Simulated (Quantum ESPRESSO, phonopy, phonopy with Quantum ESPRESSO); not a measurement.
# NaI (Fm-3m): a volume series of phonon spectra, part 2 of 2

Wanted: mode Grüneisen parameters of NaI and a free-energy fit over volumes.

Experimental results on record:
- volume expansion coefficient 135 1e-6/K near room temperature (given in “Descriptors for thermal expansion in solids”, 2017, arXiv:1701.03966)

Quantum ESPRESSO 7.5; DFT LDA, scalar-relativistic, plane waves, GBRV ultrasoft pseudopotentials.

So far. Step 16 (Lattice dynamics at this volume, V/V0 0.98): The time given is that of the 2 pw.x runs on displaced cells behind this step, not all of which are shown.

## 17. Ground state at this cell, V/V0 1.04

This step: DFT LDA, scalar-relativistic, plane waves, GBRV ultrasoft pseudopotentials (Quantum ESPRESSO 7.5).

System of this step: NaI. The structure is cubic, space group Fm-3m (No. 225). Conventional cell: a = 6.354 Å, b = 6.354 Å, c = 6.354 Å, α = 90.00°, β = 90.00°, γ = 90.00°. Na has 6 I at 3.18 Å nearest. Nearest to I lie 6 Na at 3.18 Å. Farther neighbours and most contacts between anions are not listed.

Input file scf.in:

```
&control
   calculation = 'scf'
   prefix = 'x'
   outdir = './tmp'
   pseudo_dir = './pseudo'
   tprnfor = .true.
   tstress = .true.
/
&system
   ibrav = 0
   nat = 2
   ntyp = 2
   ecutwfc = 45.0
   ecutrho = 270.0
   occupations = 'fixed'
   nbnd = 10
/
&electrons
   conv_thr = 1.0d-12
   mixing_beta = 0.7
   electron_maxstep = 100
/
ATOMIC_SPECIES
 Na     22.9898  Na.upf
 I     126.9045  I.upf
CELL_PARAMETERS angstrom
     0.000000000    3.177058024    3.177058024
     3.177058024    0.000000000    3.177058024
     3.177058024    3.177058024    0.000000000
ATOMIC_POSITIONS crystal
 Na     0.000000000   0.000000000   0.000000000
 I      0.500000000   0.500000000   0.500000000
K_POINTS automatic
 4 4 4 0 0 0
```

Run with:

```sh
$ OMP_NUM_THREADS=1 mpirun -n 8 pw.x -nk 8 -in scf.in > scf.out
```

It took 6.1 s on 8 MPI ranks of Intel Xeon at 2.50GHz (Skylake/Cascade Lake), shared host; 44 s of CPU time.

The run ends at a pressure of -0.75 GPa.

## 18. Zone-centre response

Input file ph.in:

```
phonons
&inputph
   prefix = 'x'
   outdir = './tmp'
   fildyn = 'x.dyn'
   tr2_ph = 1.0d-18
   epsil = .true.
/
0.000000000 0.000000000 0.000000000
```

scf.in is that of step 17.

Run with:

```sh
$ OMP_NUM_THREADS=1 mpirun -n 8 ph.x -nk 8 -in ph.in > ph.out
```

It took 83 s on 8 MPI ranks; 11 min of CPU time.

ε∞:

```
3.85 0.00 0.00
0.00 3.85 0.00
0.00 0.00 3.85
```

The Born charges sum to zero within 0.13 e; the rest is removed before use. Acoustic frequencies in this log differ from zero by the error of the sum rule, which ph.x does not impose.

## 19. A displaced supercell

System of this step: NaI. Symmetry: Imm2, No. 44, orthorhombic system. Conventional cell: a = 8.986 Å, b = 12.708 Å, c = 8.986 Å, α = 90.00°, β = 90.00°, γ = 90.00°. Nearest to Na lie 6 I at 3.16 to 3.19 Å. Nearest to Na lie 6 I at 3.18 Å. Na has 6 I at 3.18 Å nearest. I has 6 Na at 3.18 Å nearest. Farther neighbours and most contacts between anions are not listed.

Input file disp-00001.in:

```
&control
   calculation = 'scf'
   prefix = 'x'
   outdir = './tmp'
   pseudo_dir = './pseudo'
   tprnfor = .true.
   disk_io = 'none'
/
&system
   ibrav = 0
   nat = 16
   ntyp = 2
   ecutwfc = 45.0
   ecutrho = 270.0
   occupations = 'fixed'
   nbnd = 66
/
&electrons
   conv_thr = 1.0d-11
   mixing_beta = 0.7
   electron_maxstep = 100
/
ATOMIC_SPECIES
 Na     22.9898  Na.upf
 I     126.9045  I.upf
CELL_PARAMETERS angstrom
     0.000000000    6.354116047    6.354116047
     6.354116047    0.000000000    6.354116047
     6.354116047    6.354116047    0.000000000
ATOMIC_POSITIONS crystal
 Na     0.002225665   0.000000000   0.000000000
 Na     0.500000000   0.000000000   0.000000000
 Na     0.000000000   0.500000000   0.000000000
 Na     0.500000000   0.500000000   0.000000000
 Na     0.000000000   0.000000000   0.500000000
 Na     0.500000000   0.000000000   0.500000000
 Na     0.000000000   0.500000000   0.500000000
 Na     0.500000000   0.500000000   0.500000000
 I      0.250000000   0.250000000   0.250000000
 I      0.750000000   0.250000000   0.250000000
 I      0.250000000   0.750000000   0.250000000
 I      0.750000000   0.750000000   0.250000000
 I      0.250000000   0.250000000   0.750000000
 I      0.750000000   0.250000000   0.750000000
 I      0.250000000   0.750000000   0.750000000
 I      0.750000000   0.750000000   0.750000000
K_POINTS automatic
 3 3 3 0 0 0
```

Run with:

```sh
$ OMP_NUM_THREADS=1 mpirun -n 4 pw.x -nk 4 -in disp-00001.in > disp-00001.out
```

Run time: 5.2 min. Hardware: 4 MPI ranks.

## 20. Phonons, V/V0 1.04

This step: DFT LDA, scalar-relativistic, plane waves, GBRV ultrasoft pseudopotentials (phonopy with Quantum ESPRESSO 4.10.0 / 7.5).

Wall time 5.2 min (8 threads).

Phonopy, LO-TO term from ph.x's tensors. The phonon branches at the labelled points (cm⁻¹):

| point | branch 1 | branch 2 | branch 3 | branch 4 | branch 5 | branch 6 |
| --- | --- | --- | --- | --- | --- | --- |
| Γ | 0 | 0 | 0 | 117 | 117 | 173 |
| halfway | 29 | 29 | 66 | 125 | 125 | 148 |
| X | 37 | 37 | 57 | 121 | 121 | 127 |
| halfway | 39 | 45 | 56 | 120 | 124 | 128 |
| U | 43 | 52 | 59 | 116 | 130 | 133 |
| jump to K | 43 | 52 | 59 | 116 | 130 | 133 |
| halfway | 33 | 46 | 62 | 108 | 129 | 164 |
| Γ | 0 | 0 | 0 | 117 | 117 | 173 |
| halfway | 37 | 37 | 53 | 116 | 116 | 172 |
| L | 51 | 51 | 76 | 114 | 114 | 172 |
| halfway | 49 | 51 | 68 | 114 | 122 | 154 |
| W | 48 | 48 | 60 | 121 | 129 | 129 |
| halfway | 41 | 50 | 54 | 121 | 124 | 129 |
| X | 37 | 37 | 57 | 121 | 121 | 127 |

No mode is imaginary beyond numerical noise along the path. The highest zone-centre mode (no LO–TO term) moved by -10.0 % for a volume change of +4.0 %.

The time given is that of the 2 pw.x runs on displaced cells behind this step, not all of which are shown.

## 21. Self-consistent run, V/V0 1.06

This step: DFT LDA, scalar-relativistic, plane waves, GBRV ultrasoft pseudopotentials (Quantum ESPRESSO 7.5).

System of this step: NaI. Symmetry: Fm-3m, No. 225, cubic system. Conventional cell: a = 6.395 Å, b = 6.395 Å, c = 6.395 Å, α = 90.00°, β = 90.00°, γ = 90.00°. Nearest to Na lie 6 I at 3.20 Å. Nearest to I lie 6 Na at 3.20 Å. Farther neighbours and most contacts between anions are not listed.

scf.in, as its differences from that of step 18:

```diff
@@ -26,5 +26,5 @@
 CELL_PARAMETERS angstrom
-     0.000000000    3.177058024    3.177058024
-     3.177058024    0.000000000    3.177058024
-     3.177058024    3.177058024    0.000000000
+     0.000000000    3.197294607    3.197294607
+     3.197294607    0.000000000    3.197294607
+     3.197294607    3.197294607    0.000000000
 ATOMIC_POSITIONS crystal
```

Run with:

```sh
$ OMP_NUM_THREADS=1 mpirun -n 8 pw.x -nk 8 -in scf.in > scf.out
```

The job ended after 6.4 s (8 MPI ranks).

The run ends at a pressure of -1.06 GPa.

## 22. Zone-centre response

ph.in is that of step 18.

scf.in is that of step 21.

Run with:

```sh
$ OMP_NUM_THREADS=1 mpirun -n 8 ph.x -nk 8 -in ph.in > ph.out
```

The job ended after 86 s (8 MPI ranks; 11 min of CPU time).

The Born charges sum to zero within 0.12 e; the rest is removed before use. Acoustic frequencies in this log differ from zero by the error of the sum rule, which ph.x does not impose.

## 23. Forces on a displaced cell

System of this step: NaI. The structure is orthorhombic, space group Imm2 (No. 44). The conventional cell has a = 9.043 Å, b = 12.789 Å, c = 9.043 Å, α = 90.00°, β = 90.00°, γ = 90.00°. Na has 6 I at 3.18 to 3.21 Å nearest. Nearest to Na lie 6 I at 3.20 Å. Na has 6 I at 3.20 Å nearest. Nearest to I lie 6 Na at 3.20 Å. Farther neighbours and most contacts between anions are not listed.

disp-00001.in, as its differences from that of step 19:

```diff
@@ -26,7 +26,7 @@
 CELL_PARAMETERS angstrom
-     0.000000000    6.354116047    6.354116047
-     6.354116047    0.000000000    6.354116047
-     6.354116047    6.354116047    0.000000000
+     0.000000000    6.394589215    6.394589215
+     6.394589215    0.000000000    6.394589215
+     6.394589215    6.394589215    0.000000000
 ATOMIC_POSITIONS crystal
- Na     0.002225665   0.000000000   0.000000000
+ Na     0.002211578   0.000000000   0.000000000
  Na     0.500000000   0.000000000   0.000000000
```

Run with:

```sh
$ OMP_NUM_THREADS=1 mpirun -n 4 pw.x -nk 4 -in disp-00001.in > disp-00001.out
```

Elapsed: 5.5 min, on 4 MPI ranks; 22 min of CPU time.

## 24. Phonons, V/V0 1.06

This step: DFT LDA, scalar-relativistic, plane waves, GBRV ultrasoft pseudopotentials (phonopy with Quantum ESPRESSO 4.10.0 / 7.5).

It took 5.5 min on 8 threads.

No mode is imaginary beyond numerical noise along the path. The highest zone-centre mode (no LO–TO term) moved by -14.9 % for a volume change of +6.0 %.

The time given is that of the 2 pw.x runs on displaced cells behind this step, not all of which are shown.

## 25. Self-consistent run, V/V0 1.085

This step: DFT LDA, scalar-relativistic, plane waves, GBRV ultrasoft pseudopotentials (Quantum ESPRESSO 7.5).

System of this step: NaI. The structure is cubic, space group Fm-3m (No. 225). Conventional cell: a = 6.444 Å, b = 6.444 Å, c = 6.444 Å, α = 90.00°, β = 90.00°, γ = 90.00°. Nearest to Na lie 6 I at 3.22 Å. Nearest to I lie 6 Na at 3.22 Å. Farther neighbours and most contacts between anions are not listed.

scf.in, as its differences from that of step 22:

```diff
@@ -26,5 +26,5 @@
 CELL_PARAMETERS angstrom
-     0.000000000    3.197294607    3.197294607
-     3.197294607    0.000000000    3.197294607
-     3.197294607    3.197294607    0.000000000
+     0.000000000    3.222235511    3.222235511
+     3.222235511    0.000000000    3.222235511
+     3.222235511    3.222235511    0.000000000
 ATOMIC_POSITIONS crystal
```

Run with:

```sh
$ OMP_NUM_THREADS=1 mpirun -n 8 pw.x -nk 8 -in scf.in > scf.out
```

The job ended after 6.2 s (8 MPI ranks).

The run ends at a pressure of -1.40 GPa.

## 26. Zone-centre response

ph.in is that of step 22.

scf.in is that of step 25.

Run with:

```sh
$ OMP_NUM_THREADS=1 mpirun -n 8 ph.x -nk 8 -in ph.in > ph.out
```

Elapsed: 90 s, on 8 MPI ranks; 12 min of CPU time.

The Born charges sum to zero within 0.12 e; the rest is removed before use. Acoustic frequencies in this log differ from zero by the error of the sum rule, which ph.x does not impose.

## 27. Forces on a displaced cell

System of this step: NaI. The structure is orthorhombic, space group Imm2 (No. 44). Conventional cell: a = 9.114 Å, b = 12.889 Å, c = 9.114 Å, α = 90.00°, β = 90.00°, γ = 90.00°. Nearest to Na lie 6 I at 3.21 to 3.24 Å. Nearest to Na lie 6 I at 3.22 Å. Na has 6 I at 3.22 Å nearest. I has 6 Na at 3.22 Å nearest. Farther neighbours and most contacts between anions are not listed.

disp-00001.in, as its differences from that of step 23:

```diff
@@ -26,7 +26,7 @@
 CELL_PARAMETERS angstrom
-     0.000000000    6.394589215    6.394589215
-     6.394589215    0.000000000    6.394589215
-     6.394589215    6.394589215    0.000000000
+     0.000000000    6.444471022    6.444471022
+     6.444471022    0.000000000    6.444471022
+     6.444471022    6.444471022    0.000000000
 ATOMIC_POSITIONS crystal
- Na     0.002211578   0.000000000   0.000000000
+ Na     0.002194460   0.000000000   0.000000000
  Na     0.500000000   0.000000000   0.000000000
```

Run with:

```sh
$ OMP_NUM_THREADS=1 mpirun -n 4 pw.x -nk 4 -in disp-00001.in > disp-00001.out
```

Elapsed: 6 min, on 4 MPI ranks.

## 28. Phonons, V/V0 1.085

This step: DFT LDA, scalar-relativistic, plane waves, GBRV ultrasoft pseudopotentials (phonopy with Quantum ESPRESSO 4.10.0 / 7.5).

Elapsed: 6 min, on 8 threads; 47 min of CPU time.

No mode is imaginary beyond numerical noise along the path. The highest zone-centre mode (no LO–TO term) moved by -20.8 % for a volume change of +8.5 %.

The time given is that of the 2 pw.x runs on displaced cells behind this step, not all of which are shown.

## 29. How the modes move with volume

This step: DFT LDA, scalar-relativistic, plane waves, GBRV ultrasoft pseudopotentials (phonopy 4.10.0).

Numbers from this step:

```yaml
share_of_modes_with_a_negative_grueneisen_parameter: 0.052
```

Mean Grüneisen, by row:

| T (K) | heat-capacity-weighted mean | root mean square |
| --- | --- | --- |
| 50 | 1.465 | 1.7 |
| 100 | 1.62 | 1.815 |
| 200 | 1.662 | 1.844 |
| 300 | 1.67 | 1.849 |
| 500 | 1.674 | 1.852 |
| 800 | 1.675 | 1.852 |

Table of mean mode Grueneisen parameter by wavenumber:

| wavenumber (cm⁻¹) | mean mode Grueneisen parameter |
| --- | --- |
| 3.0 | - |
| 9.1 | -0.331 |
| 21.2 | 0.5 |
| 27.3 | 0.647 |
| 39.4 | 0.579 |
| 45.5 | 0.904 |
| 51.5 | 1.31 |
| 63.7 | 1.51 |
| 69.7 | 1.57 |
| 75.8 | 1.63 |
| 87.9 | - |
| 94.0 | - |
| 106.1 | - |
| 112.2 | - |
| 118.3 | 2.49 |
| 130.4 | 2.41 |
| 136.4 | 2.37 |
| 142.5 | 2.31 |
| 154.6 | 1.7 |
| 160.7 | 1.53 |
| 172.8 | 1.31 |
| 178.9 | 1.25 |

Volume series, by row:

| V/V0 | V (Å³/atom) | pressure (GPa) | E - E0 (meV/atom) | gap (eV) | zero-point energy (meV/atom) | lowest on the path (cm⁻¹) | highest at Gamma without the LO-TO term (cm⁻¹) |
| --- | --- | --- | --- | --- | --- | --- | --- |
| 0.98 | 30.22 | 0.441 | 0.981 | 3.653 | 18.77 | 0 | 137.1 |
| 1 | 30.83 | -0.001 | 0 | 3.59 | 18.07 | 0 | 130.3 |
| 1.02 | 31.45 | -0.396 | 0.611 | 3.53 | 17.41 | 0 | 123.7 |
| 1.04 | 32.07 | -0.747 | 2.691 | 3.473 | 16.76 | 0 | 117.3 |
| 1.06 | 32.69 | -1.059 | 6.074 | 3.419 | 16.12 | 0 | 110.9 |
| 1.085 | 33.46 | -1.402 | 11.88 | 3.357 | 15.32 | 0 | 103.2 |

Table of optical frequency at Gamma without the LO-TO term, mode 4 by V/V0:

| V/V0 | optical frequency at Gamma without the LO-TO term, mode 4 (cm⁻¹) |
| --- | --- |
| 0.9800 | 137 |
| 1.0000 | 130 |
| 1.0200 | 124 |
| 1.0400 | 117 |
| 1.0600 | 111 |
| 1.0850 | 103 |

Grüneisen at points, by row:

| point | branch | frequency (cm⁻¹) | mode Grüneisen parameter |
| --- | --- | --- | --- |
| Γ | 4 | 130.3 | 2.57 |
| Γ | 6 | 181.8 | 1.31 |
| X | 1 | 36.7 | -0.36 |
| X | 3 | 56.4 | -0.33 |
| X | 4 | 134.7 | 2.56 |
| X | 6 | 141.1 | 2.54 |
| U | 1 | 45.8 | 1.39 |
| U | 2 | 51.7 | -0.29 |
| U | 3 | 61.6 | 1.22 |
| U | 4 | 128.7 | 2.53 |
| U | 5 | 143.3 | 2.37 |
| U | 6 | 144.7 | 2.01 |
| K | 1 | 45.8 | 1.39 |
| K | 2 | 51.7 | -0.29 |
| K | 3 | 61.6 | 1.22 |
| K | 4 | 128.7 | 2.53 |
| K | 5 | 143.3 | 2.37 |
| K | 6 | 144.7 | 2.01 |
| L | 1 | 56.3 | 2.47 |
| L | 3 | 80.5 | 1.66 |
| L | 4 | 124.9 | 2.23 |
| L | 6 | 180.4 | 1.17 |
| W | 1 | 47.6 | -0.3 |
| W | 3 | 65 | 2.1 |
| W | 4 | 132.2 | 2.09 |
| W | 5 | 141.8 | 2.38 |

## 30. Free-energy fit

This step gave:

```yaml
volume_expansion_coefficient_at_300_k: 140.3 1e-6/K
isothermal_bulk_modulus_at_300_k: 16.3 GPa
c_p_at_300_k: 26.36 J/mol-atom/K
grueneisen_parameter_at_300_k: 1.805
```

Table of energy (each curve on its own zero) by volume; values in meV/atom:

| volume (Å³/atom) | static | F at 0 K | F at 300 K | F at 600 K |
| --- | --- | --- | --- | --- |
| 30.22 | 0.98 | 2.67 | 7.87 | 14.5 |
| 30.83 | 0 | 1 | 4.25 | 8.35 |
| 31.45 | 0.61 | 0.94 | 2.17 | 3.69 |
| 32.07 | 2.69 | 2.37 | 1.54 | 0.45 |
| 32.69 | 6.07 | 5.12 | 2.13 | -1.68 |
| 33.46 | 11.9 | 10.1 | 4.27 | -3.09 |

Phonopy-qha, vinet fit of F(V) at each temperature; no electronic free energy. Qha vinet, by row:

| T (K) | fitted volume (Å³/atom) | alpha_V (1e-6/K) | B_T (GPa) | C_P (J/mol-atom/K) | Grueneisen |
| --- | --- | --- | --- | --- | --- |
| 75 | 31.24 | 78.75 | 19.84 | 18.82 | 1.577 |
| 100 | 31.31 | 93.66 | 19.53 | 21.36 | 1.644 |
| 125 | 31.39 | 103.1 | 19.19 | 22.83 | 1.68 |
| 150 | 31.47 | 110 | 18.83 | 23.76 | 1.703 |
| 175 | 31.56 | 115.5 | 18.45 | 24.41 | 1.722 |
| 200 | 31.66 | 120.5 | 18.06 | 24.91 | 1.739 |
| 225 | 31.75 | 125.2 | 17.65 | 25.32 | 1.755 |
| 250 | 31.86 | 130 | 17.22 | 25.68 | 1.771 |
| 275 | 31.96 | 135 | 16.77 | 26.03 | 1.787 |
| 300 | 32.07 | 140.3 | 16.3 | 26.36 | 1.805 |
| 325 | 32.19 | 146.1 | 15.81 | 26.69 | 1.824 |
| 350 | 32.31 | 152.4 | 15.31 | 27.04 | 1.844 |
| 375 | 32.43 | 159.3 | 14.78 | 27.42 | 1.866 |
| 400 | 32.57 | 167.1 | 14.23 | 27.82 | 1.889 |
| 425 | 32.7 | 175.9 | 13.66 | 28.27 | 1.915 |
| 450 | 32.85 | 185.9 | 13.07 | 28.78 | 1.942 |
| 475 | 33.01 | 197.3 | 12.46 | 29.36 | 1.972 |

The volume expansion coefficient, phonopy-qha, Vinet by temperature:

| temperature (K) | volume expansion coefficient, phonopy-qha, Vinet (1e-6/K) |
| --- | --- |
| 75 | 78.8 |
| 100 | 93.7 |
| 125 | 103 |
| 150 | 110 |
| 175 | 116 |
| 200 | 120 |
| 225 | 125 |
| 250 | 130 |
| 275 | 135 |
| 300 | 140 |
| 325 | 146 |
| 350 | 152 |
| 375 | 159 |
| 400 | 167 |
| 425 | 176 |
| 450 | 186 |
| 475 | 197 |

The fit gives a volume expansion of 140 × 10⁻⁶/K at 300 K.

## 31. Summary of results

```yaml
volume_expansion_coefficient_at_300_k: 140.3 1e-6/K
isothermal_bulk_modulus_at_300_k: 16.3 GPa
c_p_at_300_k: 26.36 J/mol-atom/K
grueneisen_parameter_at_300_k: 1.805
mean_mode_grueneisen_parameter_at_300_k: 1.67
```

Near room temperature NaI expands by 140 × 10⁻⁶/K in volume by LDA, with C_P = 26.4 J/(mol K) per mole of atoms and B_T = 16.3 GPa. The table stops at 475 K because beyond it the fitted volume comes within 1 % of the largest computed cell, where the fit loses its support. C_P at room temperature is 106 % of the classical 3R an atom. A measured volume expansion coefficient near room temperature is 135 1e-6/K (arXiv:1701.03966); the calculated 140 1e-6/K differs by +4 %. The heat-capacity-weighted Grüneisen parameter goes from 1.47 at 50 K to 1.68 at 800 K; 5 % of the modes stiffen on expansion. Weighting γ by the density of states and each mode's heat capacity at 300 K, modes below 60 cm⁻¹ give about 23 % of the sum of γC that drives the expansion, those up to 120 cm⁻¹ 15 % and the rest 62 %. Among the labelled points γ is largest for branch 4 at Γ (130 cm⁻¹, 2.6) and most negative for branch 1 at X (36.7 cm⁻¹, -0.36).

[Logs are printed without paths, hosts, clocks, repeated set-up lines and the standing remarks that a program may print on its own settings, such as how far it seeks lower states.]

[Hosts, paths, dates, database ids (printed as entryN), source tags and the programs' standing remarks are cut or masked in the printed files.]

[A step with changed settings may run another functional than the one named; its input shows which.]

[Pressures of single members of a volume series are the stress at the run's cutoff; with an incomplete basis they can lie off −dE/dV of the same runs, and they are not shown converged.]
